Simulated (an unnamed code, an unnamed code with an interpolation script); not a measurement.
# G0W0 band structure of Zr3N4 (I-43d)

Wanted: quasiparticle gap and band widths of Zr3N4 (I-43d) over the whole zone.

Calculated with the unnamed code; LDA, Wannier functions and G0W0, plane waves, PAW.

## Step 1: Set-up

Symmetry: I-43d, No. 220, cubic system. Conventional cell: a = 6.740 Å, b = 6.740 Å, c = 6.740 Å, α = 90.00°, β = 90.00°, γ = 90.00°. Nearest to Zr lie 8 N at 2.19 to 2.49 Å. N has 6 Zr at 2.19 to 2.49 Å nearest. Farther neighbours and most contacts between anions are not listed.

Structure file:

```xyz
14
Lattice="-3.3700 3.3700 3.3700 3.3700 -3.3700 3.3700 3.3700 3.3700 -3.3700" Properties=species:S:1:pos:R:3 pbc="T T T"
Zr    2.5275    0.0000    1.6850
Zr    1.6850    2.5275    0.0000
Zr    0.8425    0.0000    5.0550
Zr    5.0550    0.8425    0.0000
Zr    0.0000    1.6850    2.5275
Zr    0.0000    5.0550    0.8425
N     0.4246    0.4246    0.4246
N    -1.2604    1.2604    4.6304
N    -0.4246    2.9454    0.4246
N     4.6304   -1.2604    1.2604
N     0.4246   -0.4246    2.9454
N     2.1096    2.1096    2.1096
N     2.9454    0.4246   -0.4246
N     1.2604    4.6304   -1.2604
```

The cell and positions come from the Crystallography Open Database and are kept as given unless a step says otherwise.

## Step 2: LDA bands

The cheap functional maps the bands first; the places of the edges decide which points the dearer methods must see.

This step: DFT, LDA, plane waves, PAW; PAW set soft_1.

The input, input.yaml:

```yaml
crystal:
  lattice:
    - [-3.37, 3.37, 3.37]
    - [3.37, -3.37, 3.37]
    - [3.37, 3.37, -3.37]
  atoms:
    - { symbol: Zr, position: [0.25, 0.625, 0.375] }
    - { symbol: Zr, position: [0.375, 0.25, 0.625] }
    - { symbol: Zr, position: [0.75, 0.875, 0.125] }
    - { symbol: Zr, position: [0.125, 0.75, 0.875] }
    - { symbol: Zr, position: [0.625, 0.375, 0.25] }
    - { symbol: Zr, position: [0.875, 0.125, 0.75] }
    - { symbol: "N", position: [0.126, 0.126, 0.126] }
    - { symbol: "N", position: [0.874, 0.5, 0.0] }
    - { symbol: "N", position: [0.5, 0.0, 0.374] }
    - { symbol: "N", position: [0.0, 0.874, 0.5] }
    - { symbol: "N", position: [0.374, 0.5, 0.0] }
    - { symbol: "N", position: [0.626, 0.626, 0.626] }
    - { symbol: "N", position: [0.0, 0.374, 0.5] }
    - { symbol: "N", position: [0.5, 0.0, 0.874] }
kpoints:
  mp_grid: { grid: [4, 4, 4] }
  band_path:
    path:
      - [[0.0, 0.0, 0.0], [0.5, -0.5, 0.5], [0.0, 0.0, 0.5], [0.0, 0.0, 0.0], [0.25, 0.25, 0.25], [0.5, -0.5, 0.5]]
      - [[0.25, 0.25, 0.25], [0.0, 0.0, 0.5]]
    npoints: 10
hamiltonian:
  xc: lda
  pseudopotentials: { kind: paw, paw: { folder: soft_1 }, xc_functional: pbe }
scf:
  occupations: { method: fermi_dirac, width: 0.02 }
  n_extra_bands: 81
output:
  eigenvalues: true
  forces: true
  stress: true
  fatbands: true
  write_density: true
  write_potential: true
  elf: true
  volumetric_format: npy
```

Started as:

```console
$ dft run input.yaml --threads 3 --pin off --max-ram 92160MiB --backend cuda --events-out ev --progress --plain --runs-dir out --devices 1 --max-vram 13GiB
```

Numbers of over 12 decimals in the logs are rounded to 6 here.

The log of the run:

```text
scf.n_extra_bands = 81 over 56 filled bands (N_el = 112.0): the run solves 137 bands
GPUs: using 1 of 1 available (devices: 1).
Engine: dft, x86_64-unknown-linux-gnu
Pseudopotentials: kind: paw
Pseudopotential: Zr, paw, valence charge 12, recommended cutoff 420 eV (normal), soft_1/Zr.paw
Pseudopotential: N, paw, valence charge 5, recommended cutoff 420 eV (normal), soft_1/N.paw
Functional definition: SPW92
  exchange = slater_x
  correlation = pw_c
device memory: the entry about to start is reckoned to put 5.9 GiB on a device that reports 40.7 GiB free (of which the cap on the GPU budget leaves the run 13.0 GiB)
GPU FFT provider: cuFFT
GPU libraries: cuBLAS 13.8.2, cuFFT 12.4.0, cuSOLVER 12.3.4
Crystal: 14 atoms, lattice volume = 153.091 Å³
Basis set: ecut = 420 eV, 3043 PW (Γ)
Bands: 137, of which v1, the nominal top of the filled ones, is band 56 counted from 1 (55 counted from 0)
Symmetry: 24 space group operations
Space group: I-43d (ITA 220), of the structure as read, at distance tolerance 5.3e-5 Å
k-points: 8 of 64 (time reversal used)
Non-local potential: Zr, projectors of the file, l = 0: 3, l = 1: 2, l = 2: 2, l = 3: 1
Non-local potential: N, projectors of the file, l = 0: 2, l = 1: 2, l = 2: 1
PAW form: soft (Blöchl's): semilocal exchange-correlation on the pseudo side does not see the compensation charge
PAW frozen core: Zr, regenerated for the run's functional, and the local potential with it (the file was generated under x = pbe(κ = 0.804, μ = 0.219515), c = pbe(β = 0.066725))
PAW frozen core: N, regenerated for the run's functional, and the local potential with it (the file was generated under x = pbe(κ = 0.804, μ = 0.219515), c = pbe(β = 0.066725))
PAW one-centre angular grid: Zr, 590 points (default); XC on 64 Gauss nodes
PAW one-centre angular grid: N, 110 points (default); XC on 64 Gauss nodes
Initial density: superposition of atomic densities (chi_scale 0.1, normalization cell, long waves kept (reshape's long-wave potential 0.00 eV rms))
Initial wavefunctions: pseudopotential atomic-orbital guess
GPU buffer pool allocated for 64000 grid points (all kernels)
GPU transforms: local potential and band sums: pruned to the plane-wave sphere, on 40×40×40
Functional: x = slater, c = lda
SCF iter   1: F=—  HF=-27481.945997 eV  |F-HF|=—  |Δ(HF+E_count)|=         —  Δρ=6.77e-2  dr2=8.27e0  ethr=3.10e-3  ⟨swp⟩=5.1  Hψ=4407  notcnv=0  defer=253
preconditioner: auto → Resta (q_TF=auto, 2.590 Å⁻¹)  ε∞=2.2  [insulator: Δε(μ)=1.455 eV  Ē_g=27.282 eV  σ=0.020 eV  W_gap=1.00  n_scr=42 (ndim 8)  ℏωp=30.0 eV  f_vac=0.000  D(μ)=0.00/eV (n_scr^D=0)  ε∞_Penn≈2.2]
SCF iter   2: F=—  HF=-27480.609642 eV  |F-HF|=—  |Δ(HF+E_count)|=    1.34e0  Δρ=3.69e-2  dr2=2.51e0  ethr=3.10e-3  ⟨swp⟩=1.2  Hψ=1270  notcnv=0  defer=520
SCF iter   3: F=—  HF=-27480.059377 eV  |F-HF|=—  |Δ(HF+E_count)|=   5.50e-1  Δρ=2.82e-3  dr2=9.75e-3  ethr=2.25e-3  ⟨swp⟩=2.0  Hψ=796  notcnv=0  defer=553
SCF iter   4: F=—  HF=-27480.057237 eV  |F-HF|=—  |Δ(HF+E_count)|=   2.14e-3  Δρ=3.43e-4  dr2=1.32e-4  ethr=8.71e-6  ⟨swp⟩=2.4  Hψ=876  notcnv=0  defer=597
SCF iter   5: F=—  HF=-27480.056908 eV  |F-HF|=—  |Δ(HF+E_count)|=   3.29e-4  Δρ=4.80e-5  dr2=2.98e-6  ethr=1.18e-7  ⟨swp⟩=2.0  Hψ=944  notcnv=0  defer=597
SCF iter   6: F=—  HF=-27480.056887 eV  |F-HF|=—  |Δ(HF+E_count)|=   2.16e-5  Δρ=6.53e-6  dr2=2.71e-8  ethr=8.93e-11  ⟨swp⟩=17.1  Hψ=9081  notcnv=0
SCF iter   7: F=-27480.056887 eV  HF=-27480.056887 eV  |F-HF|=1.02e-10  |Δ(HF+E_count)|=   5.42e-9  Δρ=6.87e-7  dr2=4.45e-10  ethr=2.42e-11  ⟨swp⟩=4.2  Hψ=3415  notcnv=0
SCF 1 converged in 7 iterations: F = -27480.056887 eV  dr2 = 4.45e-10
[...]
device memory: the entry about to start is reckoned to put 4.6 GiB on a device that reports 42.6 GiB free (of which the cap on the GPU budget leaves the run 13.0 GiB)
NSCF: frozen V_eff on 62 k-points
SCF converged after 7 iterations
Free energy (F): -27480.056887 eV
Harris-Foulkes:  -27480.056887 eV  (|F-HF|=1.02e-10)
Internal energy: -27480.056887 eV  (E = F + TS)
E sigma→0 (E₀):  -27480.056887 eV
Fermi energy:    16.202159 eV
--- Per-component energies (eV) ---
  E_band       = -115.768280
  E_kinetic    = 2937.895362
  E_local      = -3644.679581  (includes V_loc(G=0)·N_el)
  E_nonlocal   = 750.240121
  E_hartree    = 1149.771794
  E_xc         = -1405.575846
  E_vxc        = -1711.932805  (∫ρ·V_xc dr)
  E_paw        = -18098.113207  (= ΣΔE_a)
  E_vpaw       = -746.841661  (= ΣTr[D̂ρ^β])
  E_aug_tail   = 0.006028  (compensation charges beyond the density's cutoff)
  E_ewald      = -9172.464309
  E_core_change = 2.862753  (= ΣΔE_core)
  E_smearing   = -0.000000  (= −TS)
  E_closure    = 0.000000  (closes the sum)
  Σ components = -27480.056887   (vs F -27480.056887, Δ=0.00e0)
--- Forces (eV/Å), atoms counted from 1 ---
  atom   1  Zr    -0.00000000     0.00000000     0.00000000
  atom   2  Zr    -0.00000000    -0.00000000    -0.00000000
  atom   3  Zr    -0.00000000    -0.00000000     0.00000000
  atom   4  Zr    -0.00000000     0.00000000    -0.00000000
  atom   5  Zr     0.00000000    -0.00000000    -0.00000000
  atom   6  Zr    -0.00000000     0.00000000     0.00000000
  atom   7  N      0.14327728     0.14327728     0.14327728
  atom   8  N      0.14327728    -0.14327728    -0.14327728
  atom   9  N     -0.14327728    -0.14327728     0.14327728
  atom  10  N     -0.14327728     0.14327728    -0.14327728
  atom  11  N      0.14327728    -0.14327728    -0.14327728
  atom  12  N      0.14327728     0.14327728     0.14327728
  atom  13  N     -0.14327728     0.14327728    -0.14327728
  atom  14  N     -0.14327728    -0.14327728     0.14327728
  max |Σ_I F_I| component: 8.33e-17 eV/Å
--- Stress (GPa, compression-positive) ---
       -5.332665      -0.000000       0.000000
        0.000000      -5.332665       0.000000
        0.000000       0.000000      -5.332665
  P = ⅓ Tr σ = -5.3327 GPa (-53.327 kbar)
--- Band table (eV; the first three rows and the last of 8) ---
  k-point 0: bands = [... 52 lower, 14.6402, 15.8875, 15.8875, 15.8875, 16.5087, 16.5087, 17.3289, 17.3289, ... 77 higher]
  k-point 1: bands = [... 52 lower, 14.5983, 14.9963, 15.3609, 15.5841, 17.2407, 17.3505, 17.8695, 17.8815, ... 77 higher]
  k-point 2: bands = [... 52 lower, 14.3490, 14.3490, 14.9747, 14.9747, 18.1091, 18.1091, 18.1819, 18.1819, ... 77 higher]
  k-point 7: bands = [... 52 lower, 15.3273, 15.3273, 15.3273, 15.3273, 19.2555, 19.2555, 19.2555, 19.2555, ... 77 higher]
```

The job ended after 9 s (1 × NVIDIA H100 80GB HBM3 (shared by 6 runs) with 3 threads of AMD EPYC 7R13 (Zen 3), shared host; peak memory 1 GiB; 17 s of CPU time).

Reading the cycles: dr2 is the Hartree energy of the density residual (eV), the measure of convergence; HF is the Harris–Foulkes estimate of the energy, which meets the free energy F at convergence.

Numbers from this step:

| Quantity | Value |
| --- | --- |
| pressure | -5.333 GPa |
| filled bands | 56 |
| gap | 0.6213 eV |
| valence top at | Γ |
| conduction bottom at | Γ |
| least direct gap | 0.6213 eV |

The gap is direct, at Γ. The pressure of -5 GPa says that this functional would shrink the cell; it is kept.

Electronic bands along the path, in eV, zero at the top of the highest nominally filled band:

```tsv
point	band 53	band 54	band 55	band 56	band 57	band 58	band 59	band 60
Γ	-1.25	0.00	0.00	0.00	0.62	0.62	1.44	1.44
halfway	-1.19	-1.19	-0.50	-0.50	1.77	2.25	2.26	2.26
H	-0.56	-0.56	-0.56	-0.56	3.37	3.37	3.37	3.37
halfway	-1.04	-1.04	-0.77	-0.77	2.47	2.47	2.78	2.78
N	-1.54	-1.54	-0.91	-0.91	2.22	2.22	2.29	2.29
halfway	-1.29	-0.89	-0.53	-0.30	1.35	1.46	1.98	1.99
Γ	-1.25	0.00	0.00	0.00	0.62	0.62	1.44	1.44
halfway	-1.53	-1.22	-0.53	-0.53	1.62	1.62	2.14	2.14
P	-1.72	-1.72	-1.36	-1.36	2.29	2.29	2.83	2.83
halfway	-1.35	-1.35	-0.88	-0.88	2.36	2.46	2.46	2.64
H	-0.56	-0.56	-0.56	-0.56	3.37	3.37	3.37	3.37
jump to P	-1.72	-1.72	-1.36	-1.36	2.29	2.29	2.83	2.83
halfway	-1.57	-1.57	-1.05	-1.05	2.17	2.17	2.42	2.42
N	-1.54	-1.54	-0.91	-0.91	2.22	2.22	2.29	2.29
```

Electrostatic potential energy in the ac plane of the conventional cell at fractional y = 0.063, with atoms of N within 0.2 Å of it. With pseudopotentials it is smooth inside the atoms' cores, unlike the true potential.

Values in eV, 10 rows by 16 columns, each cell a mean:
```
 10   7  12  15  17   7 -29 -35  -8  11  -5 -26 -30 -16   8  15
  0 -17 -21  -8  10  15   4   1  13  17  14   9   8  12  15  13
-13 -35 -37 -25   4  15  17  17  16  17  18  18  17  16  17  11
  6  -7 -10   0  13  16  15  13  13  14  16  17  15  15  17  15
 15  15  15  17  18  18  15  13  14  15  15  13  13  15  16  17
 12  13  17  18  16  14  13  14  16  17  16  14  14  14  15  14
 13  15  16  13   0 -17 -21  -8  10  16  16  15  17  17  16  14
 17  17  17  11 -13 -35 -37 -25   4  15  17  16  17  18  18  17
 -6 -12   7  15   6  -7 -10   1  12  14  10   2   0   7  15  13
-26 -32  -5  17  17  14   3   0  11  11 -11 -32 -35 -22   6   6
```
Columns run along a (6.7 Å; values clipped at the 3rd and 97th percentile), rows up along c (6.7 Å), edges of the conventional cell, whose origin can differ from the input's. Atoms in or near the plane, at fractional coordinates: N at (0.06, 0.06), N at (0.44, 0.94).

ELF in the ac plane of the conventional cell at fractional y = 0.063, with atoms of N within 0.2 Å of it. It is the smooth field of the valence electrons, not physical close to the nuclei.

Values, 10 rows by 16 columns, each cell a mean:
```
0.61 0.58 0.42 0.18 0.32 0.74 0.53 0.36 0.76 0.47 0.39 0.69 0.72 0.56 0.20 0.40
0.31 0.56 0.62 0.43 0.21 0.55 0.72 0.71 0.69 0.42 0.12 0.16 0.21 0.19 0.16 0.12
0.55 0.75 0.72 0.68 0.23 0.13 0.20 0.18 0.14 0.10 0.17 0.39 0.53 0.57 0.45 0.21
0.21 0.41 0.47 0.29 0.15 0.35 0.46 0.39 0.26 0.15 0.18 0.41 0.60 0.64 0.48 0.20
0.39 0.43 0.30 0.13 0.16 0.48 0.66 0.62 0.43 0.22 0.10 0.13 0.18 0.20 0.19 0.25
0.54 0.64 0.60 0.28 0.09 0.16 0.29 0.31 0.23 0.22 0.29 0.30 0.22 0.13 0.16 0.34
0.26 0.34 0.33 0.16 0.30 0.57 0.62 0.43 0.16 0.39 0.65 0.67 0.56 0.31 0.13 0.17
0.29 0.31 0.24 0.14 0.53 0.72 0.73 0.71 0.25 0.27 0.47 0.45 0.35 0.20 0.13 0.20
0.73 0.68 0.74 0.40 0.21 0.43 0.48 0.35 0.17 0.12 0.16 0.29 0.31 0.19 0.29 0.70
0.57 0.43 0.74 0.49 0.18 0.45 0.66 0.70 0.65 0.28 0.46 0.73 0.73 0.62 0.33 0.69
```
Columns run along a (6.7 Å), rows up along c (6.7 Å), edges of the conventional cell, whose origin can differ from the input's. Atoms in or near the plane, at fractional coordinates: N at (0.06, 0.06), N at (0.44, 0.94).

## Step 3: Wannier functions (N:2p Zr:4d) on 8×8×8

Localised functions give a small Hamiltonian that interpolates between mesh points at no cost.

This step: maximally localised Wannier functions, LDA, plane waves, PAW; PAW set soft_1.

input.yaml, the sections that differ from step 2:

```yaml
kpoints:
  mp_grid: { grid: [4, 4, 4] }
scf:
  occupations: { method: fixed }
  n_extra_bands: 81
output:
  wannier:
    kmesh: [8, 8, 8]
    projections: [{ species: "N", l: p, shell: 2 }, { species: Zr, l: d, shell: 4 }]
    minimise: true
    write_hr: true
    seedname: w
    conv_tol: 1.0e-06
    max_iter: 20000
    stability_check: false
    disentanglement:
      window: [9.56, 25.58]
      frozen_window: [9.56, 19.51]
      conv_tol: 1.0e-08
# crystal, hamiltonian: as in step 2
```

The log of the run:

```text
[...]
GPUs: using 1 of 1 available (devices: 1).
[...]
GPU FFT provider: cuFFT
GPU libraries: cuBLAS 13.8.2, cuFFT 12.4.0, cuSOLVER 12.3.4
Crystal: 14 atoms, lattice volume = 153.091 Å³
Basis set: ecut = 420 eV, 3043 PW (Γ)
Bands: 137, of which v1, the nominal top of the filled ones, is band 56 counted from 1 (55 counted from 0)
Symmetry: 24 space group operations
[...]
k-points: 8 of 64 (time reversal used)
[...]
GPU buffer pool allocated for 64000 grid points (all kernels)
[...]
SCF iter   1: F=—  HF=-27481.945915 eV  |F-HF|=—  |Δ(HF+E_count)|=         —  Δρ=6.77e-2  dr2=8.28e0  ethr=3.10e-3  ⟨swp⟩=4.0  Hψ=3548  notcnv=0  defer=599
[...]
SCF iter   8: F=-27480.056887 eV  HF=-27480.056887 eV  |F-HF|=4.00e-11  |Δ(HF+E_count)|=   7.11e-9  Δρ=3.61e-7  dr2=9.99e-11  ethr=2.24e-11  ⟨swp⟩=1.0  Hψ=2042  notcnv=0
SCF 1 converged in 8 iterations: F = -27480.056887 eV  dr2 = 9.99e-11
[...]
NSCF: frozen V_eff on 8 k-points
the band table was solved once the SCF had ended and its energy, with any forces and stress, was formed, with the checks that follow a solve (3766 applications of the Hamiltonian). They found nothing against the state; the energy, forces and stress were not computed again (output.eigenvalues in the input reference)
[...]
the Wannier pass solved 32 of the 512 points of its mesh, and has the states at the others by symmetry: states obtained by the crystal's operations at points that were solved too leave a residual of 4.19e-13 eV (read by the count's bands and the next), within 3.70e-6 eV
SCF converged after 8 iterations
Free energy (F): -27480.056887 eV
[...]
Internal energy: -27480.056887 eV  (E = F + TS)
E sigma→0 (E₀):  -27480.056887 eV
Fermi energy:    15.887463 eV
[...]
--- Band table (eV; the first three rows and the last of 8) ---
  k-point 0: bands = [... 52 lower, 14.6402, 15.8875, 15.8875, 15.8875, 16.5087, 16.5087, 17.3289, 17.3289, ... 77 higher]
  k-point 1: bands = [... 52 lower, 14.5983, 14.9963, 15.3609, 15.5841, 17.2407, 17.3505, 17.8695, 17.8815, ... 77 higher]
  k-point 2: bands = [... 52 lower, 14.3490, 14.3490, 14.9747, 14.9747, 18.1091, 18.1091, 18.1819, 18.1819, ... 77 higher]
  k-point 7: bands = [... 52 lower, 15.3273, 15.3273, 15.3273, 15.3273, 19.2555, 19.2555, 19.2555, 19.2555, ... 77 higher]
Wannier search: line search 1 of at most 20000: gauge-dependent spread (as the search counts it) 5.3190733 Å², largest recent change 1.0e0 Å² against conv_tol 1.0e-6 Å², 0 stops escaped
```

It took 67 s on 1 × NVIDIA H100 80GB HBM3 (shared by 6 runs) with 3 threads; peak memory 3.3 GiB.

Numbers from this step:

* gauge-invariant spread: 75.37 Å²
* diagonal spread: 0.006015 Å²
* off-diagonal spread: 3.417 Å²
* total spread: 78.79 Å²
* least projectability: 0.2842
* localisation steps: 47
* disentanglement steps: 93
* r.m.s. interpolation error: 4.10e-5 eV
* r.m.s. error near the gap: 4.32e-5 eV

Near the gap the model misses directly solved bands by 0.0 meV r.m.s. and by 0 meV at most in the window tested. This tests the starting bands, not the corrections carried with them.

Wannier functions, by row, the first 40 of 54 rows:

```tsv
function	x (Å)	y (Å)	z (Å)	spread (Å²)	nearest atom	distance (Å)
1	0.416	0.432	0.422	1.148	N7	0.012
2	0.422	0.416	0.432	1.148	N7	0.012
3	0.432	0.422	0.416	1.148	N7	0.012
4	-1.253	1.269	4.633	1.148	N8	0.012
5	-1.263	1.253	4.639	1.148	N8	0.012
6	-1.269	1.263	4.623	1.148	N8	0.012
7	-0.416	2.938	0.422	1.148	N9	0.012
8	-0.422	2.954	0.432	1.148	N9	0.012
9	-0.432	2.948	0.416	1.148	N9	0.012
10	4.623	-1.269	1.263	1.148	N10	0.012
11	4.633	-1.253	1.269	1.148	N10	0.012
12	4.639	-1.263	1.253	1.148	N10	0.012
13	0.416	-0.432	2.948	1.148	N11	0.012
14	0.422	-0.416	2.938	1.148	N11	0.012
15	0.432	-0.422	2.954	1.148	N11	0.012
16	2.117	2.101	2.107	1.148	N12	0.012
17	2.107	2.117	2.101	1.148	N12	0.012
18	2.101	2.107	2.117	1.148	N12	0.012
19	2.954	0.432	-0.422	1.148	N13	0.012
20	2.948	0.416	-0.432	1.148	N13	0.012
21	2.938	0.422	-0.416	1.148	N13	0.012
22	1.253	4.639	-1.263	1.148	N14	0.012
23	1.263	4.623	-1.269	1.148	N14	0.012
24	1.269	4.633	-1.253	1.148	N14	0.012
25	2.538	0	1.685	1.907	Zr1	0.01
26	2.535	0	1.685	1.622	Zr1	0.007
27	2.528	0	1.685	1.627	Zr1	0
28	2.517	0	1.685	1.761	Zr1	0.01
29	2.52	0	1.685	1.622	Zr1	0.007
30	1.685	2.517	0	1.907	Zr2	0.01
31	1.685	2.527	0	1.627	Zr2	0
32	1.685	2.52	0	1.622	Zr2	0.007
33	1.685	2.538	0	1.761	Zr2	0.01
34	1.685	2.535	0	1.622	Zr2	0.007
35	0.832	0	5.055	1.907	Zr3	0.01
36	0.835	0	5.055	1.622	Zr3	0.007
37	0.842	0	5.055	1.627	Zr3	0
38	0.853	0	5.055	1.761	Zr3	0.01
39	0.85	0	5.055	1.622	Zr3	0.007
40	5.055	0.853	0	1.907	Zr4	0.01
```

Frozen up to 3.62 eV; above it the model need not follow the bands. The electronic bands at the labelled points (eV, zero at the valence-band top):

(Unchanged from step 2.)

The same for Kohn-Sham, solved directly:

```tsv
point	band 53	band 54	band 55	band 56	band 57	band 58	band 59	band 60
Γ	-1.25	0.00	0.00	0.00	0.62	0.62	1.44	1.44
H	-0.56	-0.56	-0.56	-0.56	3.37	3.37	3.37	3.37
N	-1.54	-1.54	-0.91	-0.91	2.22	2.22	2.29	2.29
Γ	-1.25	0.00	0.00	0.00	0.62	0.62	1.44	1.44
P	-1.72	-1.72	-1.36	-1.36	2.29	2.29	2.83	2.83
H	-0.56	-0.56	-0.56	-0.56	3.37	3.37	3.37	3.37
P	-1.72	-1.72	-1.36	-1.36	2.29	2.29	2.83	2.83
N	-1.54	-1.54	-0.91	-0.91	2.22	2.22	2.29	2.29
```

(Part 1 of 2 ends here.)

[Paths, hosts, dates, memory and timing lines, banners, echoed tables and standing remarks are left out of the program output.]

[Logs are printed without paths, hosts, clocks, repeated set-up lines and the standing remarks that a program may print on its own settings, such as how far it seeks lower states.]

[Runs of the session that timed out or met a known fault of the program may be left out.]

[Hosts, paths, dates, database ids (printed as entryN), source tags and the programs' standing remarks are cut or masked in the printed files.]
